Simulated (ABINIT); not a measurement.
# Completion of the band sum in GW: Ca2Pb (Fm-3m), part 2 of 2

Aim: few bands, with and without a completion of the sum over empty states, for Ca2Pb (Fm-3m).

ABINIT 10.8.3.22 (patched build); LDA and many-body steps on it, plane waves. Known limits of the many-body steps: not at the basis limit; exchange with frozen shells missing; mesh may overstate the screening; no spin-orbit coupling; coarse k mesh.

So far. Step 3 (Screening, 2×2×2 mesh, 99 bands, screening to 122.5 eV): Local fields lower ε∞ by 23 %. On a Γ-centred mesh this coarse the value itself is usually too large, while a short band sum pulls it down. Step 4 (99 bands): The gap on the mesh goes from 0.67 eV to 1.22 eV, a correction of +0.55 eV.

## 6. 25 bands

This step: G0W0 on LDA, plane waves, norm-conserving pseudopotentials.

run.abi

```
acell 3*1.0 Angstrom
rprim 
  0.000000000000 3.801573480000 3.801573480000
  3.801573480000 0.000000000000 3.801573480000
  3.801573480000 3.801573480000 0.000000000000
ntypat 2
znucl 20 82
natom 3
typat 1 1 2
xred 
  0.750000000000 0.750000000000 0.750000000000
  0.250000000000 0.250000000000 0.250000000000
  0.000000000000 0.000000000000 0.000000000000
pp_dirpath "pseudos"
pseudos "Ca.upf, Pb.upf"
ecut 30
ngkpt 2 2 2
nshiftk 1
shiftk 0 0 0
kptopt 1
chksymbreak 0
istwfk *1
occopt 1
irdwfk 1
optdriver 4
nband 25
gwcalctyp 0
ecutsigx 30
symsigma 1
nkptgw 3
kptgw 
  0.5000000000 0.0000000000 0.0000000000
  0.5000000000 0.5000000000 0.0000000000
  0.0000000000 0.0000000000 0.0000000000
bdgw 
  16 20
  16 19
  15 20
ecuteps 4.5
irdscr 1
ppmodel 1
indata_prefix "in"
outdata_prefix "out"
tmpdata_prefix "tmp"
```

On the command line:

```
$ abinit run.abi > log
```

Numbers of over 12 decimals in the logs are rounded to 6 here.

Output:

```text
.Version 10.8.3.22 of ABINIT. v10.8.2 released Aug 2026.

 Symmetries : space group Fm -3 m (#225); Bravais cF (face-center cubic)
[... echo of the input left out ...]
== DATASET  1 ==================================================================
-   mpi_nproc: 1, omp_nthreads: -1 (-1 if OMP is not activated)

--- !DatasetInfo
iteration_state: {dtset: 1, }
dimensions: {natom: 3, nkpt: 3, mband: 25, nsppol: 1, nspinor: 1, nspden: 1, mpw: 5817, }
cutoff_energies: {ecut:  30.0, pawecutdg:  -1.0, }
electrons: {nelect:   3.40000000E+01, charge:   0.00000000E+00, occopt:   1.00000000E+00, tsmear:   1.00000000E-02, }

 SIGMA: Calculation of the GW corrections

 Based on a program developped by R.W. Godby, V. Olevano, G. Onida, and L. Reining.
 Incorporated in ABINIT by V. Olevano, G.-M. Rignanese, and M. Torrent.
.Using double precision arithmetic ; gwpc =  8

[... cell and pseudopotentials left out ...]
--------------------------------------------------------------------------------

 ==== K-mesh for the wavefunctions ====
 Number of points in the irreducible wedge :     3
[... list of points left out ...]
 Together with 48 symmetry operations and time-reversal symmetry
 yields     8 points in the full Brillouin Zone.

 ==== Q-mesh for screening function ====
 Number of points in the irreducible wedge :     3
[... list of points left out ...]
 Together with 48 symmetry operations and time-reversal symmetry
 yields     8 points in the full Brillouin Zone.

 vcoul_init : cutoff-mode = AUXILIARY_FUNCTION
 q-points for optical limit:   1
     1)      0.000010    0.000020    0.000030
 setmesh: FFT mesh size selected  =    50x   50x   50
          total number of points  =       125000

 Number of electrons calculated from density =   34.0000; Expected =   34.0000
[...]
Perturbative Calculation

--- !SelfEnergy_ee
iteration_state: {dtset: 1, }
kpoint     : [   0.500,    0.000,    0.000, ]
spin       : 1
KS_gap     :    2.080
QP_gap     :    3.340
Delta_QP_KS:    1.260
data: !SigmaeeData |
     Band     E0 <VxcDFT>   SigX SigC(E0)      Z dSigC/dE  Sig(E)    E-E0       E
       16   3.272 -10.570 -11.729   2.081   0.796  -0.256  -9.836   0.734   4.006
       17   3.272 -10.570 -11.729   2.081   0.796  -0.256  -9.836   0.734   4.006
       18   5.351  -9.165  -4.494  -2.157   0.793  -0.261  -7.171   1.994   7.346
[...]
--- !SelfEnergy_ee
iteration_state: {dtset: 1, }
kpoint     : [   0.500,    0.500,    0.000, ]
spin       : 1
KS_gap     :    0.722
QP_gap     :    1.810
Delta_QP_KS:    1.088
data: !SigmaeeData |
     Band     E0 <VxcDFT>   SigX SigC(E0)      Z dSigC/dE  Sig(E)    E-E0       E
[...]
--- !SelfEnergy_ee
iteration_state: {dtset: 1, }
kpoint     : [   0.000,    0.000,    0.000, ]
spin       : 1
KS_gap     :    1.100
QP_gap     :    1.928
Delta_QP_KS:    0.827
data: !SigmaeeData |
     Band     E0 <VxcDFT>   SigX SigC(E0)      Z dSigC/dE  Sig(E)    E-E0       E
[...]
19   5.088 -11.732  -5.682  -2.670   0.768  -0.302  -9.136   2.596   7.684
       20   5.088 -11.732  -5.682  -2.670   0.768  -0.302  -9.136   2.596   7.684

 New Fermi energy :        1.743737E-01 Ha ,    4.744950E+00 eV

 === QP Band Gaps ===
  >>>> For spin  1
   Minimum direct gap =   1.8101 [eV], located at k-point      :   0.5000  0.5000  0.0000
   Fundamental gap    =   1.4973 [eV], Top of valence bands at :   0.5000  0.0000  0.0000
                                       Bottom of conduction at :   0.5000  0.5000  0.0000

== END DATASET(S) ==============================================================
================================================================================

 -outvars: echo values of variables after computation  --------
           etotal      0.0000000000E+00
            nband          25
             nkpt           3
          spgroup         225
 [... the other variables as echoed above ...]

 Calculation completed.
```

Elapsed: 12 s, on 1 MPI rank of Intel Xeon Platinum 8375C at 2.90GHz (Ice Lake), shared host; peak memory 0.3 GiB.

This step gave:

```
G0W0 gap on the points computed              : 1.497 eV
starting gap on the mesh                     : 0.6721 eV
k of the valence top                         : 0.5, 0, 0
k of the conduction bottom                   : 0.5, 0.5, 0
Z at the valence top                         : 0.796
Z at the conduction bottom                   : 0.789
least direct G0W0 gap on the computed points : 1.81 eV
```

Against G0W0 in ABINIT (2×2×2 mesh, 99 bands, screening to 122.5 eV, Godby-Needs plasmon pole), the gap moves by +0.278 eV.

## 7. Screening, 2×2×2 mesh, 25 bands, screening to 122.5 eV

This step: RPA screening on LDA, plane waves, norm-conserving pseudopotentials.

Edit run.abi of step 6 so:

```diff
@@ -24,19 +24,10 @@
 irdwfk 1
-optdriver 4
+optdriver 3
 nband 25
-gwcalctyp 0
-ecutsigx 30
-symsigma 1
-nkptgw 3
-kptgw 
-  0.5000000000 0.0000000000 0.0000000000
-  0.5000000000 0.5000000000 0.0000000000
-  0.0000000000 0.0000000000 0.0000000000
-bdgw 
-  16 20
-  16 19
-  15 20
 ecuteps 4.5
-irdscr 1
-ppmodel 1
+inclvkb 2
+awtr 1
+symchi 1
+gwcomp 1
+gwencomp 1.5
 indata_prefix "in"
```

On the command line:

```
$ abinit run.abi > log
```

Output:

```text
.Version 10.8.3.22 of ABINIT. v10.8.2 released Aug 2026.

 Symmetries : space group Fm -3 m (#225); Bravais cF (face-center cubic)
[... echo of the input left out ...]
== DATASET  1 ==================================================================
-   mpi_nproc: 1, omp_nthreads: -1 (-1 if OMP is not activated)

--- !DatasetInfo
iteration_state: {dtset: 1, }
dimensions: {natom: 3, nkpt: 3, mband: 25, nsppol: 1, nspinor: 1, nspden: 1, mpw: 5817, }
cutoff_energies: {ecut:  30.0, pawecutdg:  -1.0, }
[...]
--------------------------------------------------------------------------------
[... chi0 elements left out ...]
 For q-point:  0.000010 0.000020 0.000030
  dielectric constant =  55.7186
  dielectric constant without local fields =  73.0887

  Average fulfillment of the sum rule on Im[epsilon] for q-point    1 :    149.06  [%]
[... wings left out ...]
  q-point number  2        q = ( 0.500000, 0.000000, 0.000000) [r.l.u.]
--------------------------------------------------------------------------------
[... chi0 elements left out ...]
  Average fulfillment of the sum rule on Im[epsilon] for q-point    2 :    178.22  [%]

 [... 1 further q-points ...]
```

The job ended after 15 s (1 MPI rank; peak memory 0.23 GiB).

Numbers from this step:

```
ε∞ with local fields, on this mesh, along the program's q direction : 55.72
the same without local fields                                       : 73.09
plasma frequency                                                    : 20.66 eV
plane waves in the screening matrix                                 : 331
```

## 8. 25 bands, completed

This step: G0W0 on LDA, plane waves, norm-conserving pseudopotentials.

Edit run.abi of step 7 so:

```diff
@@ -24,8 +24,19 @@
 irdwfk 1
-optdriver 3
+optdriver 4
 nband 25
+gwcalctyp 0
+ecutsigx 30
+symsigma 1
+nkptgw 3
+kptgw 
+  0.5000000000 0.0000000000 0.0000000000
+  0.5000000000 0.5000000000 0.0000000000
+  0.0000000000 0.0000000000 0.0000000000
+bdgw 
+  16 20
+  16 19
+  15 20
 ecuteps 4.5
-inclvkb 2
-awtr 1
-symchi 1
+irdscr 1
+ppmodel 1
 gwcomp 1
```

On the command line:

```
$ abinit run.abi > log
```

Output:

```text
.Version 10.8.3.22 of ABINIT. v10.8.2 released Aug 2026.

 Symmetries : space group Fm -3 m (#225); Bravais cF (face-center cubic)
[... echo of the input left out ...]
== DATASET  1 ==================================================================
-   mpi_nproc: 1, omp_nthreads: -1 (-1 if OMP is not activated)

--- !DatasetInfo
iteration_state: {dtset: 1, }
dimensions: {natom: 3, nkpt: 3, mband: 25, nsppol: 1, nspinor: 1, nspden: 1, mpw: 5817, }
cutoff_energies: {ecut:  30.0, pawecutdg:  -1.0, }
[...]
Minimum direct gap =   1.8107 [eV], located at k-point      :   0.5000  0.5000  0.0000
   Fundamental gap    =   1.5679 [eV], Top of valence bands at :   0.5000  0.0000  0.0000
                                       Bottom of conduction at :   0.5000  0.5000  0.0000

== END DATASET(S) ==============================================================
================================================================================

 -outvars: echo values of variables after computation  --------
           etotal      0.0000000000E+00
            nband          25
             nkpt           3
          spgroup         225
 [... the other variables as echoed above ...]

 Calculation completed.
```

Wall time 12 s (1 MPI rank); peak memory 0.3 GiB.

This step gave:

```yaml
g0w0_gap_on_the_points_computed: 1.568 eV
starting_gap_on_the_mesh: 0.6721 eV
k_of_the_valence_top: 0.5, 0, 0
k_of_the_conduction_bottom: 0.5, 0.5, 0
least_direct_g0w0_gap_on_the_computed_points: 1.811 eV
```

Against G0W0 in ABINIT (2×2×2 mesh, 99 bands, screening to 122.5 eV, Godby-Needs plasmon pole), the gap moves by +0.349 eV.

## 9. Screening, 2×2×2 mesh, 46 bands, screening to 122.5 eV

This step: RPA screening on LDA, plane waves, norm-conserving pseudopotentials.

Edit run.abi of step 8 so:

```diff
@@ -24,21 +24,8 @@
 irdwfk 1
-optdriver 4
-nband 25
-gwcalctyp 0
-ecutsigx 30
-symsigma 1
-nkptgw 3
-kptgw 
-  0.5000000000 0.0000000000 0.0000000000
-  0.5000000000 0.5000000000 0.0000000000
-  0.0000000000 0.0000000000 0.0000000000
-bdgw 
-  16 20
-  16 19
-  15 20
+optdriver 3
+nband 46
 ecuteps 4.5
-irdscr 1
-ppmodel 1
-gwcomp 1
-gwencomp 1.5
+inclvkb 2
+awtr 1
+symchi 1
 indata_prefix "in"
```

On the command line:

```
$ abinit run.abi > log
```

Output:

```text
.Version 10.8.3.22 of ABINIT. v10.8.2 released Aug 2026.

 Symmetries : space group Fm -3 m (#225); Bravais cF (face-center cubic)
[... echo of the input left out ...]
== DATASET  1 ==================================================================
-   mpi_nproc: 1, omp_nthreads: -1 (-1 if OMP is not activated)

--- !DatasetInfo
iteration_state: {dtset: 1, }
dimensions: {natom: 3, nkpt: 3, mband: 46, nsppol: 1, nspinor: 1, nspden: 1, mpw: 5817, }
cutoff_energies: {ecut:  30.0, pawecutdg:  -1.0, }
[...]
--------------------------------------------------------------------------------
[... chi0 elements left out ...]
 For q-point:  0.000010 0.000020 0.000030
  dielectric constant =  56.4159
  dielectric constant without local fields =  74.2908

  Average fulfillment of the sum rule on Im[epsilon] for q-point    1 :     35.32  [%]
[... wings left out ...]
  q-point number  2        q = ( 0.500000, 0.000000, 0.000000) [r.l.u.]
--------------------------------------------------------------------------------
[... chi0 elements left out ...]
  Average fulfillment of the sum rule on Im[epsilon] for q-point    2 :     45.70  [%]

 [... 1 further q-points ...]
```

Elapsed: 15 s, on 1 MPI rank; peak memory 0.24 GiB.

This step gave:

| Quantity | Value |
| --- | --- |
| ε∞ with local fields, on this mesh, along the program's q direction | 56.42 |
| the same without local fields | 74.29 |
| plasma frequency | 20.66 eV |
| plane waves in the screening matrix | 331 |

## 10. 46 bands

This step: G0W0 on LDA, plane waves, norm-conserving pseudopotentials.

Edit run.abi of step 9 so:

```diff
@@ -24,8 +24,19 @@
 irdwfk 1
-optdriver 3
+optdriver 4
 nband 46
+gwcalctyp 0
+ecutsigx 30
+symsigma 1
+nkptgw 3
+kptgw 
+  0.5000000000 0.0000000000 0.0000000000
+  0.5000000000 0.5000000000 0.0000000000
+  0.0000000000 0.0000000000 0.0000000000
+bdgw 
+  16 20
+  16 19
+  15 20
 ecuteps 4.5
-inclvkb 2
-awtr 1
-symchi 1
+irdscr 1
+ppmodel 1
 indata_prefix "in"
```

On the command line:

```
$ abinit run.abi > log
```

Output:

```text
.Version 10.8.3.22 of ABINIT. v10.8.2 released Aug 2026.

 Symmetries : space group Fm -3 m (#225); Bravais cF (face-center cubic)
[... echo of the input left out ...]
== DATASET  1 ==================================================================
-   mpi_nproc: 1, omp_nthreads: -1 (-1 if OMP is not activated)

--- !DatasetInfo
iteration_state: {dtset: 1, }
dimensions: {natom: 3, nkpt: 3, mband: 46, nsppol: 1, nspinor: 1, nspden: 1, mpw: 5817, }
cutoff_energies: {ecut:  30.0, pawecutdg:  -1.0, }
[...]
Minimum direct gap =   1.4034 [eV], located at k-point      :   0.5000  0.5000  0.0000
   Fundamental gap    =   1.0991 [eV], Top of valence bands at :   0.5000  0.0000  0.0000
                                       Bottom of conduction at :   0.5000  0.5000  0.0000

== END DATASET(S) ==============================================================
================================================================================

 -outvars: echo values of variables after computation  --------
           etotal      0.0000000000E+00
            nband          46
             nkpt           3
          spgroup         225
 [... the other variables as echoed above ...]

 Calculation completed.
```

Elapsed: 17 s, on 1 MPI rank; peak memory 0.3 GiB.

This step gave:

```
G0W0 gap on the points computed              : 1.099 eV
starting gap on the mesh                     : 0.6721 eV
k of the valence top                         : 0.5, 0, 0
k of the conduction bottom                   : 0.5, 0.5, 0
least direct G0W0 gap on the computed points : 1.404 eV
```

Against G0W0 in ABINIT (2×2×2 mesh, 99 bands, screening to 122.5 eV, Godby-Needs plasmon pole), the gap moves by −0.120 eV.

## 11. Screening, 2×2×2 mesh, 46 bands, screening to 122.5 eV

This step: RPA screening on LDA, plane waves, norm-conserving pseudopotentials.

Edit run.abi of step 10 so:

```diff
@@ -24,19 +24,10 @@
 irdwfk 1
-optdriver 4
+optdriver 3
 nband 46
-gwcalctyp 0
-ecutsigx 30
-symsigma 1
-nkptgw 3
-kptgw 
-  0.5000000000 0.0000000000 0.0000000000
-  0.5000000000 0.5000000000 0.0000000000
-  0.0000000000 0.0000000000 0.0000000000
-bdgw 
-  16 20
-  16 19
-  15 20
 ecuteps 4.5
-irdscr 1
-ppmodel 1
+inclvkb 2
+awtr 1
+symchi 1
+gwcomp 1
+gwencomp 1.5
 indata_prefix "in"
```

On the command line:

```
$ abinit run.abi > log
```

Output:

```text
.Version 10.8.3.22 of ABINIT. v10.8.2 released Aug 2026.

 Symmetries : space group Fm -3 m (#225); Bravais cF (face-center cubic)
[... echo of the input left out ...]
== DATASET  1 ==================================================================
-   mpi_nproc: 1, omp_nthreads: -1 (-1 if OMP is not activated)

--- !DatasetInfo
iteration_state: {dtset: 1, }
dimensions: {natom: 3, nkpt: 3, mband: 46, nsppol: 1, nspinor: 1, nspden: 1, mpw: 5817, }
cutoff_energies: {ecut:  30.0, pawecutdg:  -1.0, }
[...]
--------------------------------------------------------------------------------
[... chi0 elements left out ...]
 For q-point:  0.000010 0.000020 0.000030
  dielectric constant =  56.8486
  dielectric constant without local fields =  74.2908

  Average fulfillment of the sum rule on Im[epsilon] for q-point    1 :    133.81  [%]
[... wings left out ...]
  q-point number  2        q = ( 0.500000, 0.000000, 0.000000) [r.l.u.]
--------------------------------------------------------------------------------
[... chi0 elements left out ...]
  Average fulfillment of the sum rule on Im[epsilon] for q-point    2 :    137.61  [%]

 [... 1 further q-points ...]
```

Wall time 23 s (1 MPI rank); peak memory 0.26 GiB.

Numbers from this step:

* ε∞ with local fields, on this mesh, along the program's q direction: 56.85
* the same without local fields: 74.29
* plasma frequency: 20.66 eV
* plane waves in the screening matrix: 331

## 12. 46 bands, completed

This step: G0W0 on LDA, plane waves, norm-conserving pseudopotentials.

Edit run.abi of step 11 so:

```diff
@@ -24,8 +24,19 @@
 irdwfk 1
-optdriver 3
+optdriver 4
 nband 46
+gwcalctyp 0
+ecutsigx 30
+symsigma 1
+nkptgw 3
+kptgw 
+  0.5000000000 0.0000000000 0.0000000000
+  0.5000000000 0.5000000000 0.0000000000
+  0.0000000000 0.0000000000 0.0000000000
+bdgw 
+  16 20
+  16 19
+  15 20
 ecuteps 4.5
-inclvkb 2
-awtr 1
-symchi 1
+irdscr 1
+ppmodel 1
 gwcomp 1
```

On the command line:

```
$ abinit run.abi > log
```

Output:

```text
.Version 10.8.3.22 of ABINIT. v10.8.2 released Aug 2026.

 Symmetries : space group Fm -3 m (#225); Bravais cF (face-center cubic)
[... echo of the input left out ...]
== DATASET  1 ==================================================================
-   mpi_nproc: 1, omp_nthreads: -1 (-1 if OMP is not activated)

--- !DatasetInfo
iteration_state: {dtset: 1, }
dimensions: {natom: 3, nkpt: 3, mband: 46, nsppol: 1, nspinor: 1, nspden: 1, mpw: 5817, }
cutoff_energies: {ecut:  30.0, pawecutdg:  -1.0, }
[...]
Minimum direct gap =   1.5159 [eV], located at k-point      :   0.5000  0.5000  0.0000
   Fundamental gap    =   1.2804 [eV], Top of valence bands at :   0.5000  0.0000  0.0000
                                       Bottom of conduction at :   0.5000  0.5000  0.0000

== END DATASET(S) ==============================================================
================================================================================

 -outvars: echo values of variables after computation  --------
           etotal      0.0000000000E+00
            nband          46
             nkpt           3
          spgroup         225
 [... the other variables as echoed above ...]

 Calculation completed.
```

Wall time 19 s (1 MPI rank); peak memory 0.3 GiB.

Numbers from this step:

| Quantity | Value |
| --- | --- |
| G0W0 gap on the points computed | 1.280 eV |
| starting gap on the mesh | 0.6721 eV |
| k of the valence top | 0.5, 0, 0 |
| k of the conduction bottom | 0.5, 0.5, 0 |
| least direct G0W0 gap on the computed points | 1.516 eV |

Against G0W0 in ABINIT (2×2×2 mesh, 99 bands, screening to 122.5 eV, Godby-Needs plasmon pole), the gap moves by +0.061 eV.

## 13. The runs together

Times are wall times on 1 MPI rank of Intel Xeon Platinum 8375C at 2.90GHz (Ice Lake), shared host, good to a factor of about two. A run's time includes the screening step that it read.

```
                run   mesh  bands  screening cutoff (eV)  DFT gap (eV)  gap on the mesh (eV)  direct (eV)  ε∞ used  time
           99 bands  2×2×2     99                  122.5         0.672                 1.219        1.473    56.93  59 s
           25 bands  2×2×2     25                  122.5         0.672                 1.497        1.810    54.35  17 s
25 bands, completed  2×2×2     25                  122.5         0.672                 1.568        1.811    55.72  27 s
           46 bands  2×2×2     46                  122.5         0.672                 1.099        1.404    56.42  31 s
46 bands, completed  2×2×2     46                  122.5         0.672                 1.280        1.516    56.85  42 s
```

## 14. Outcome

```
99 bands            : 1.219 eV
25 bands            : 1.497 eV
25 bands, completed : 1.568 eV
46 bands            : 1.099 eV
46 bands, completed : 1.280 eV
```

In words: 25 bands: +0.278 eV against 99 bands. 25 bands, completed: +0.349 eV against 99 bands. 46 bands: −0.120 eV against 99 bands. 46 bands, completed: +0.061 eV against 99 bands. The row with most bands is itself short of the limit, so it is no exact reference, and agreement of a truncated run with it can be a cancellation between the edges. The 2×2×2 mesh is coarse for this cell, which bears on the long-range parts of exchange and screening. Where an edge is built on 6p states of lead, bismuth or thallium, scalar-relativistic gaps usually stand too wide, by a few tenths to over one eV. The norm-conserving file of at least one element keeps a d shell over frozen s and p shells of the same row. Exchange with those shells is missing from the self-energy, an error of 0.3 to 0.9 eV in cases checked, whose sign depends on which edge lies on those atoms. The RPA ε∞ on this mesh reaches over 25; with a narrow direct gap a coarse mesh can overstate it, and the correction is then too small. The many-body steps are scalar-relativistic: spin-orbit coupling is not in them.

[Paths, hosts, dates, memory and timing lines, banners, echoed tables and standing remarks are left out of the program output.]

[Logs are printed without paths, hosts, clocks, repeated set-up lines and the standing remarks that a program may print on its own settings, such as how far it seeks lower states.]

[Runs of the session that timed out or met a known fault of the program may be left out.]

[Hosts, paths, dates, database ids (printed as entryN), source tags and the programs' standing remarks are cut or masked in the printed files.]

[G0W0 gaps are taken among the corrected bands and points alone; a level outside them can change the order at an edge.]

[Where the unnamed code stands beside ABINIT at settings called matched, ABINIT's density can come from a denser mesh and the files from another edition; pairs whose starting gaps differed by over 0.03 eV were left out, so agreement reads better than it is.]
